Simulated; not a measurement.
# The ZnSe/CdS superlattice along [001]: levels across the interface

How do the two sides of the ZnSe/CdS superlattice along [001] line up? Spin–orbit coupling is left out of the bands throughout.

Main program and level: unnamed code; DFT, LDA, plane-wave PAW, default files, scalar-relativistic.

This is a report of a sequence of runs, with most program output left out.

**1. The starting structure**

The cell holds 16 atoms: 4 Zn, 4 Se, 4 Cd and 4 S. Its edges and angles: a = 4.008 Å, b = 4.008 Å, c = 23.365 Å, α = 90.0°, β = 90.0°, γ = 90.0°. It derives from ZnSe and CdS. How the cell was made: superlattice; lower half ZnSe; upper half CdS; 8 atomic planes a side; in-plane lattice 5.6676 Å as the cubic edge. The structure's axis is c.

**2. Relaxation**

Atoms near a foreign or missing neighbour move off the ideal sites, so they are relaxed first.

Input file input.yaml:

```yaml
crystal:
  lattice:
    - [4.0075983931, 0.0, 0.0]
    - [0.0, 4.0075983931, 0.0]
    - [0.0, 0.0, 23.36508]
  atoms:
    - { symbol: Zn, position: [0.0, 0.0, 0.0] }
    - { symbol: Se, position: [0.5, 0.0, 0.0606417782] }
    - { symbol: Zn, position: [0.5, 0.5, 0.1212835565] }
    - { symbol: Se, position: [0.0, 0.5, 0.1819253347] }
    - { symbol: Zn, position: [0.0, 0.0, 0.242567113] }
    - { symbol: Se, position: [0.5, 0.0, 0.3032088912] }
    - { symbol: Zn, position: [0.5, 0.5, 0.3638506695] }
    - { symbol: Se, position: [0.0, 0.5, 0.4244924477] }
    - { symbol: Cd, position: [0.0, 0.0, 0.4851342259] }
    - { symbol: S, position: [0.5, 0.0, 0.5494924477] }
    - { symbol: Cd, position: [0.5, 0.5, 0.6138506695] }
    - { symbol: S, position: [0.0, 0.5, 0.6782088912] }
    - { symbol: Cd, position: [0.0, 0.0, 0.742567113] }
    - { symbol: S, position: [0.5, 0.0, 0.8069253347] }
    - { symbol: Cd, position: [0.5, 0.5, 0.8712835565] }
    - { symbol: S, position: [0.0, 0.5, 0.9356417782] }
kpoints:
  mp_grid: { grid: [6, 6, 1] }
scf:
  occupations: { method: fermi_dirac, width: 0.02 }
  n_extra_bands: 16
hamiltonian:
  xc: lda
  pseudopotentials: { kind: paw }
output:
  forces: true
relax:
  f_tol: 0.03
  max_steps: 40
  cell: { fix: [a, b, angles] }
```

Launch:

```bash
$ dft run input.yaml --threads 4 --pin off --max-ram 10240MiB --backend cpu --events-out ev --progress --plain --runs-dir out
```

Wall time 84 s (4 threads of Arm Neoverse V2, shared host); peak memory 1.4 GiB.

Relaxation path:

```
step  energy less that of the first step (eV)  largest force component (eV/Å)  pressure (GPa)  volume (Å³)
   1                                   0.0000                          1.5349           -1.80       375.26
   2                                  -0.4219                          0.2860           -0.57       365.91
   3                                  -0.4339                          0.0520           -0.18       363.68
   4                                  -0.4342                          0.0077           -0.20       363.74
  5*                                  -0.4321                          0.0077           -0.19       363.74
```

Relaxation steps marked * repeat the geometry before them on a plane-wave basis chosen anew for their cell, so energy and pressure can jump there.

The run keeps the 4 symmetry operations that it works with, so distortions that break them were not tested.

```csv
cell as run,before,after,change
a (Å),4.008,4.008,+0.0 %
b (Å),4.008,4.008,+0.0 %
c (Å),23.365,22.648,-3.1 %
volume (Å³/atom),23.45,22.73,-3.1 %
```

The atoms that moved most (Å, as changes of fractional coordinates times the final cell):

```csv
atom,dx,dy,dz,length
S16,0.000,0.000,0.183,0.183
Se8,0.000,0.000,-0.181,0.181
Cd15,0.000,0.000,0.161,0.161
Zn7,0.000,0.000,-0.157,0.157
S14,0.000,0.000,0.146,0.146
Se6,0.000,0.000,-0.145,0.145
Cd13,0.000,0.000,0.133,0.133
Zn5,0.000,0.000,-0.132,0.132
```

This step gave:

```yaml
free_energy: -70477.9411 eV
fermi_energy: 7.765 eV
gap_by_band_count: 0.8940 eV
symmetry_operations: 4
pressure: -0.1950 GPa
```

The relaxation ends with a largest force component of 0.0077 eV/Å.

**3. Layer-resolved bands, DOS and potential**

The main run: states along the in-plane path, weighed by the side they lie on, with the projected DOS and the planar potential.

Input file input.yaml:

```yaml
crystal:
  lattice:
    - [4.0075983931, 0.0, 0.0]
    - [0.0, 4.0075983931, 0.0]
    - [0.0, 0.0, 22.6477071767]
  atoms:
    - { symbol: Zn, position: [0.0, 0.0, -0.0032974972] }
    - { symbol: Se, position: [0.5, 0.0, 0.0566419581] }
    - { symbol: Zn, position: [0.5, 0.5, 0.1165993863] }
    - { symbol: Se, position: [0.0, 0.5, 0.1766496142] }
    - { symbol: Zn, position: [0.0, 0.0, 0.2367336026] }
    - { symbol: Se, position: [0.5, 0.0, 0.2967864307] }
    - { symbol: Zn, position: [0.5, 0.5, 0.3569355932] }
    - { symbol: Se, position: [0.0, 0.5, 0.4164859905] }
    - { symbol: Cd, position: [0.0, 0.0, 0.4883566462] }
    - { symbol: S, position: [0.5, 0.0, 0.5533719145] }
    - { symbol: Cd, position: [0.5, 0.5, 0.6184579074] }
    - { symbol: S, position: [0.0, 0.5, 0.6834214481] }
    - { symbol: Cd, position: [0.0, 0.0, 0.7484245518] }
    - { symbol: S, position: [0.5, 0.0, 0.8133830051] }
    - { symbol: Cd, position: [0.5, 0.5, 0.8783889433] }
    - { symbol: S, position: [0.0, 0.5, 0.9437343126] }
kpoints:
  mp_grid: { grid: [6, 6, 1] }
scf:
  occupations: { method: fermi_dirac, width: 0.02 }
  n_extra_bands: 19
hamiltonian:
  xc: lda
  pseudopotentials: { kind: paw }
output:
  forces: true
  stress: true
  write_potential: true
  volumetric_format: []
  efg: { contact_densities: true }
  dos:
    projected: true
    de: 0.05
    e_range: [-30, 12]
    nscf_kmesh: { grid: [10, 10, 2] }
    method: { smearing: { sigma: 0.1, scheme: gaussian } }
  eigenstates:
    kpoints:
      - [0.5, 0.5, 0.0]
      - [0.46428571, 0.46428571, 0.0]
      - [0.42857143, 0.42857143, 0.0]
      - [0.39285714, 0.39285714, 0.0]
      - [0.35714286, 0.35714286, 0.0]
      - [0.32142857, 0.32142857, 0.0]
      # [... 26 more points ...]
      - [0.5, 0.4, 0.0]
      - [0.5, 0.45, 0.0]
    e_range: [-8.0, 6.0]
    unfold:
      supercell_matrix: [[1, 0, 0], [0, 1, 0], [0, 0, 1]]
      layers: { axis: 3, edges: [0.12193, 0.30257, 0.61821, 0.80257] }
```

It took 3.5 min on 4 threads; peak memory 2.5 GiB; 14 min of CPU time.

This step gave:

```
gap on the k-mesh                              : 0.8940 eV
zero of energy                                 : valence-band maximum
share of occupied states in no projected shell : 0.0113 of the occupied states in the window
```

A(k,E), total over k along the path and E. Zero: valence-band maximum.

Values in eV⁻¹, 12 rows by 16 columns, each cell a mean:
```
 3.6  4.0  3.2  5.5  5.5  3.1  2.6  3.0  4.7  3.5  2.6  2.9  5.6  5.1  4.6  3.6
 6.4  6.2  7.7  5.5  5.7  5.6  4.4  4.6  2.6  1.8  2.0  2.0  3.8  6.3  5.5  6.5
 3.7  3.3  1.6  1.7  2.3  3.5  4.5  4.0  3.9  4.3  4.2  4.2  3.6  2.4  3.7  3.7
 0.3  0.2  0.2  0.2  0.7  1.9  1.9  2.1  1.9  1.1  1.1  1.1  0.2  0.2  0.2  0.3
 0.1  0.1  0.1  0.2  0.2  0.5  1.2  0.8  0.3  0.2  0.2  0.2  0.2  0.1  0.1  0.1
 0.2  0.2  0.3  0.9  2.7  4.4  5.6  5.2  4.3  3.0  1.8  1.4  0.5  0.2  0.2  0.2
 0.5  1.4  4.8  6.1  5.5  5.9  5.9  5.7  5.8  7.4  8.7  9.3  7.8  4.5  1.3  0.5
11.7  9.6  6.5  6.0  7.5  6.5  6.1  6.1  5.5  3.5  3.3  3.4  5.7  8.7 10.7 11.8
 2.3  3.8  4.8  4.5  3.0  2.2  1.5  2.0  2.8  3.1  1.8  0.8  0.8  1.3  2.6  2.3
 5.9  6.1  5.1  4.0  2.9  2.6  2.4  2.5  3.1  4.2  4.6  5.0  5.4  6.2  6.5  5.9
 5.4  4.5  3.6  3.0  2.7  2.4  2.3  2.4  2.6  3.1  4.2  4.4  4.3  4.0  4.5  5.4
15.3 15.5 15.5 15.4 15.2 15.1 15.1 15.1 15.1 15.3 15.6 15.6 15.8 15.8 15.6 15.3
```
Columns: k along the path (Å⁻¹) from 0 to 2.68; rows upwards: E (eV) from -7.25 to 5.78.

A(k,E), ZnSe middle over k along the path and E. Zero: valence-band maximum.

Ten even steps from '0' (0.0 eV⁻¹) to '9' (8.0 eV⁻¹), each cell a mean:
```
11000000110000000001000000221111111
00110001111000000010000000000011100
10001221112100000100000000001110011
11111000011211111100001000011111111
00000000000011111111100011000000000
00000000000000000000000000000000000
00000000000000000000000000000000000
00000000000000000000000000000000000
00000000000000000000000000000000000
00000000000000100000000000000000000
00000000111111111111110000000000000
00000011111110000001122333211000000
00012211000111111111111011221221000
22321000111111111210000000012112322
22111111121000000010000000000111122
00011111000000000000000000000000000
00000000000000000000000000000000000
01111111110000000011100111111111110
21110000000000000000011111111111112
22111111111000000011111111111111122
99999999998888888889999999999999999
11111122222333333322222111111111111
```
Columns: k along the path (Å⁻¹) from 0 to 2.68; rows upwards: E (eV) from -7.25 to 5.78.

A(k,E), CdS middle over k along the path and E. Zero: valence-band maximum.

Ten even steps from '0' (0.02 eV⁻¹) to '9' (2.94 eV⁻¹), each cell a mean:
```
11001222232221112223443323443211111
11331234644201110232100000022334211
44345542122233333200000000113342344
55444432112321111222112111224544555
11211111210022222111111233221012211
00000000011111111112222111100000000
00000000000100100110000000000000000
00000000000010001000000000000000000
00000000000000100000000000000000000
00000000000000100000000000000000000
00000000011234444432210000000000000
00000012444432222334556666410000000
00013554322244444343443344676420000
45776332445544444422122211235767754
98654445442112221122110111111245689
00111222111100000111211000000000000
11223222211111111112021122222222111
55543322221110001122333344444445555
00000000000000000000001111110000000
00000000000000000000000000000000000
00000000000000000000000000000000000
66654432211000000011222222334556666
```
Columns: k along the path (Å⁻¹) from 0 to 2.68; rows upwards: E (eV) from -7.25 to 5.78.

Peaks of A(k,E) at the labelled points: for each region the eleven nearest the zero at most, each over 6 % of that point's highest, less those above the energy where the solved bands run out; weight and spread sum the levels within three half widths or 0.3 eV, so near peaks share levels. Peaks of the spectral function, the first 40 of 92 rows:

```csv
point,weight on,E (eV),A (1/eV),weight near the peak,rms spread of levels (eV)
M,total,-6.47,29.64,17,0.142
M,total,-4.99,10.75,4,0.091
M,total,-4.47,10.99,4,0.079
M,total,-2.83,16.36,12,0.122
M,total,-2.59,27.3,13,0.151
M,total,-2.27,14.9,6,0.135
M,total,2.87,6.676,2,0.006
M,total,3.71,16.86,6,0.044
M,total,4.37,12.75,4,0.022
M,total,5.25,7.134,3,0.112
M,total,5.51,6.324,4,0.143
M,ZnSe middle,-6.45,10.07,5.407,0.134
M,ZnSe middle,-6.09,5.356,2.911,0.122
M,ZnSe middle,-4.99,4.744,1.486,0.025
M,ZnSe middle,-2.83,3.074,1.89,0.126
M,ZnSe middle,-2.59,4.065,2.081,0.163
M,ZnSe middle,-2.27,3.865,1.327,0.108
M,ZnSe middle,2.87,1.208,0.361,0.006
M,ZnSe middle,3.69,2.982,1.068,0.045
M,ZnSe middle,4.37,1.759,0.542,0.021
M,ZnSe middle,5.25,1.638,0.685,0.112
M,ZnSe middle,5.51,1.476,0.943,0.146
M,CdS middle,-7.07,4.114,1.46,0.039
M,CdS middle,-4.49,4.348,1.379,0.018
M,CdS middle,-2.61,6.686,2.636,0.117
M,CdS middle,2.87,1.199,0.358,0.006
M,CdS middle,3.69,3.202,1.075,0.035
M,CdS middle,4.35,3.136,0.982,0.016
M,CdS middle,5.25,0.946,0.383,0.111
M,CdS middle,5.49,0.717,0.477,0.141
Γ,total,-2.87,7.119,2,0.007
Γ,total,-2.41,6.327,3,0.166
Γ,total,-2.09,12.71,4,0.031
Γ,total,-1.39,19.5,6,0.01
Γ,total,-0.55,12.41,4,0.032
Γ,total,-0.09,8.104,3,0.061
Γ,total,0.89,3.503,1,0
Γ,total,2.23,6.733,2,0.006
Γ,total,2.81,4.581,2,0.113
Γ,total,3.13,6.781,3,0.093
```

The DOS has structure finer than the step of the table below, so its rows give means over 1 eV, whole bins alone (the curve runs from -15.2 to 6.03 eV). Peaks (eV: height): total -12.5: 36.2, -8.1: 60.2, -7.7: 65.4, -6.4: 79.7; Zn 3d -6.4: 77.4; Cd 4d -8.1: 55.4, -7.7: 63.7; S 3p -8.1: 4.15, -4.6: 5.41, -1.9: 7.63, -1.4: 7.46; Se 4p -6.7: 4.82, -4.9: 5.09, -1.8: 6.50, -1.3: 6.24.

* holds the states left over by the projection beside any projected weight of its own, shared among the starred shells. DOS against E, zero at the valence-band maximum; means over each step; 7 of 11 lines; values in states/eV/cell:

```
E (eV)   total    Zn 3d    Cd 4d     S 3p    Se 4p     S 3s    Se 4s
   -14  0.0249        0        0   1.5e-5   6.2e-5  0.00104   0.0162
   -13    8.86    0.143    0.231  0.00864   0.0330     2.68     4.55
   -12    7.12    0.124    0.447  0.00445  0.00686     3.87     2.34
   -11       0        0        0        0        0        0        0
   -10       0        0        0        0        0        0        0
    -9  3.4e-4        0   3.1e-4   3.0e-5        0        0        0
    -8    35.3    0.141     33.3     1.34    0.179   0.0843   0.0340
    -7    23.2     17.0     4.18    0.238     1.15    0.315   0.0111
    -6    21.5     20.6    0.144   0.0973    0.343   0.0418    0.123
    -5    7.49    0.435    0.119     1.99     2.62   0.0714    0.119
    -4    5.73    0.336    0.256     2.09     1.28    0.187    0.165
    -3    8.40    0.325    0.287     3.58     3.22    0.113    0.103
    -2    14.1    0.399    0.476     6.54     5.67   0.0658   0.0622
    -1    10.9    0.357    0.393     4.44     5.11   0.0244   0.0263
     0    1.42   0.0655   0.0395    0.334    0.931  0.00218  0.00155
     1  0.0644   2.7e-4   2.5e-4  0.00657  0.00617   0.0108  0.00415
     2   0.738  0.00158  0.00215    0.109   0.0636   0.0854   0.0332
     3    5.51  0.00935  0.00836    0.535    0.471    0.220    0.157
     4    10.6   0.0178   0.0176    0.983     1.03    0.133    0.160
     5    8.56  0.00969   0.0126    0.639    0.576   0.0229   0.0290
```

This run's widths, added to any smearing of the DOS itself: Gaussian 0.15 eV, Lorentzian 0.1 eV plus 0.08 an eV of depth. Table of intensity by binding energy, zero at the valence-band maximum; values in % of the maximum within 13 eV:

| binding energy (eV) | 21.2 eV | 40.8 eV | 1486.7 eV | 5414.7 eV | 5950 eV |
| --- | --- | --- | --- | --- | --- |
| -1 | 1.76 | 0.348 | 0.551 | 0.752 | 0.791 |
| 0 | 12.1 | 0.865 | 1.90 | 3.07 | 3.23 |
| 1 | 85.3 | 4.41 | 10.8 | 17.6 | 18.5 |
| 2 | 97.5 | 5.23 | 12.5 | 20.4 | 21.6 |
| 3 | 59.5 | 3.91 | 9.03 | 15.6 | 16.7 |
| 4 | 28.8 | 3.55 | 7.36 | 14.2 | 15.5 |
| 5 | 38.6 | 5.08 | 10.8 | 18.8 | 20.3 |
| 6 | 21.9 | 14.5 | 27.8 | 18.3 | 18.4 |
| 7 | 31.3 | 36.5 | 47.4 | 39.9 | 40.0 |
| 8 | 47.2 | 92.3 | 92.1 | 92.3 | 92.2 |
| 9 | 7.45 | 13.2 | 13.8 | 14.8 | 15.0 |
| 10 | 2.50 | 4.10 | 4.94 | 7.11 | 7.53 |
| 11 | 1.31 | 2.40 | 4.11 | 9.90 | 11.0 |
| 12 | - | 3.68 | 10.8 | 37.0 | 41.8 |
| 13 | - | 3.28 | 11.8 | 44.9 | 51.0 |
| 14 | - | 1.09 | 3.14 | 11.0 | 12.4 |
| 15 | - | 0.592 | 1.35 | 4.10 | 4.61 |

Maxima picked by a test of local sharpness, so broad peaks and shoulders can be missing; peaks within 0.45 eV of a curve's cut are left out. Valence peaks, by row:

```csv
photon energy (eV),binding energy (eV),height (% of the maximum within 13 eV),main shell,its share (%)
21.2,7.847,50.35,Cd 4d,79.47
21.2,6.547,44.43,Zn 3d,49.98
21.2,4.697,46.57,Se 4p,61.12
21.2,1.847,100,Se 4p,60.83
21.2,1.347,98.41,Se 4p,62.59
40.8,12.45,5.035,Cd 4d,45.46
40.8,7.847,100,Cd 4d,98.43
1487,12.5,17.07,Se 4s,42.1
1487,7.797,100,Cd 4d,95.34
1487,6.547,57.08,Zn 3d,74.59
1487,4.797,11.4,Se 4p,28.17
1487,1.847,12.7,Se 4p,51.82
5415,12.55,62.66,Se 4s,59.44
5415,7.797,100,Cd 4d,94.85
5415,4.697,22.31,Se 4p,28.57
5415,1.847,20.71,Se 4p,65.8
5415,1.347,19.84,Se 4p,69.54
5950,12.55,70.92,Se 4s,60.53
5950,7.797,100,Cd 4d,94.48
5950,4.697,24.43,Se 4p,27.59
5950,1.847,21.84,Se 4p,65.95
5950,1.347,20.86,Se 4p,69.94
```

The planar mean, electrostatic potential oscillates, so the rows of the table below give means over windows of 1 Å about each position, cut where the curve ends. Its maxima inside the range that stand out by 2 % of the span (Å: eV): 1.3: -0.876, 4.0: -0.885, 6.8: -0.892, 9.6: -0.658, 11.7: -1.12, 13.3: -1.10, 14.7: -1.12, 16.3: -1.11, 17.7: -1.14, 19.3: -1.14, 20.5: -1.18, 22.2: -2.49. Its minima: 2.7: -2.73, 5.4: -2.73, 8.1: -2.73, 11.0: -2.49, 12.6: -2.33, 14.0: -2.48, 15.4: -2.33, 17.0: -2.48, 18.4: -2.33, 20.0: -2.48, 21.8: -2.76.

From the valence-band maximum. The planar mean, electrostatic potential by z; means over each step:

```csv
z (Å),"planar mean, electrostatic potential (eV)"
0,-2.28
1,-1.20
2,-1.78
3,-2.20
4,-1.04
5,-2.20
6,-1.77
7,-1.19
8,-2.38
9,-1.29
10,-0.726
11,-2.00
12,-1.68
13,-1.72
14,-2.03
15,-1.72
16,-1.68
17,-2.03
18,-1.78
19,-1.64
20,-2.03
21,-1.98
22,-2.64
```

(Continued in part 2 of 3.)

[Logs are printed without paths, hosts, clocks, repeated set-up lines and the standing remarks that a program may print on its own settings, such as how far it seeks lower states.]

[Hosts, paths, dates, database ids (printed as entryN), source tags and the programs' standing remarks are cut or masked in the printed files.]

[Maps of the electrostatic potential energy from the program leave out the sawtooth potential of an applied field or a dipole correction, so their vacuum need not be flat; work functions include it.]
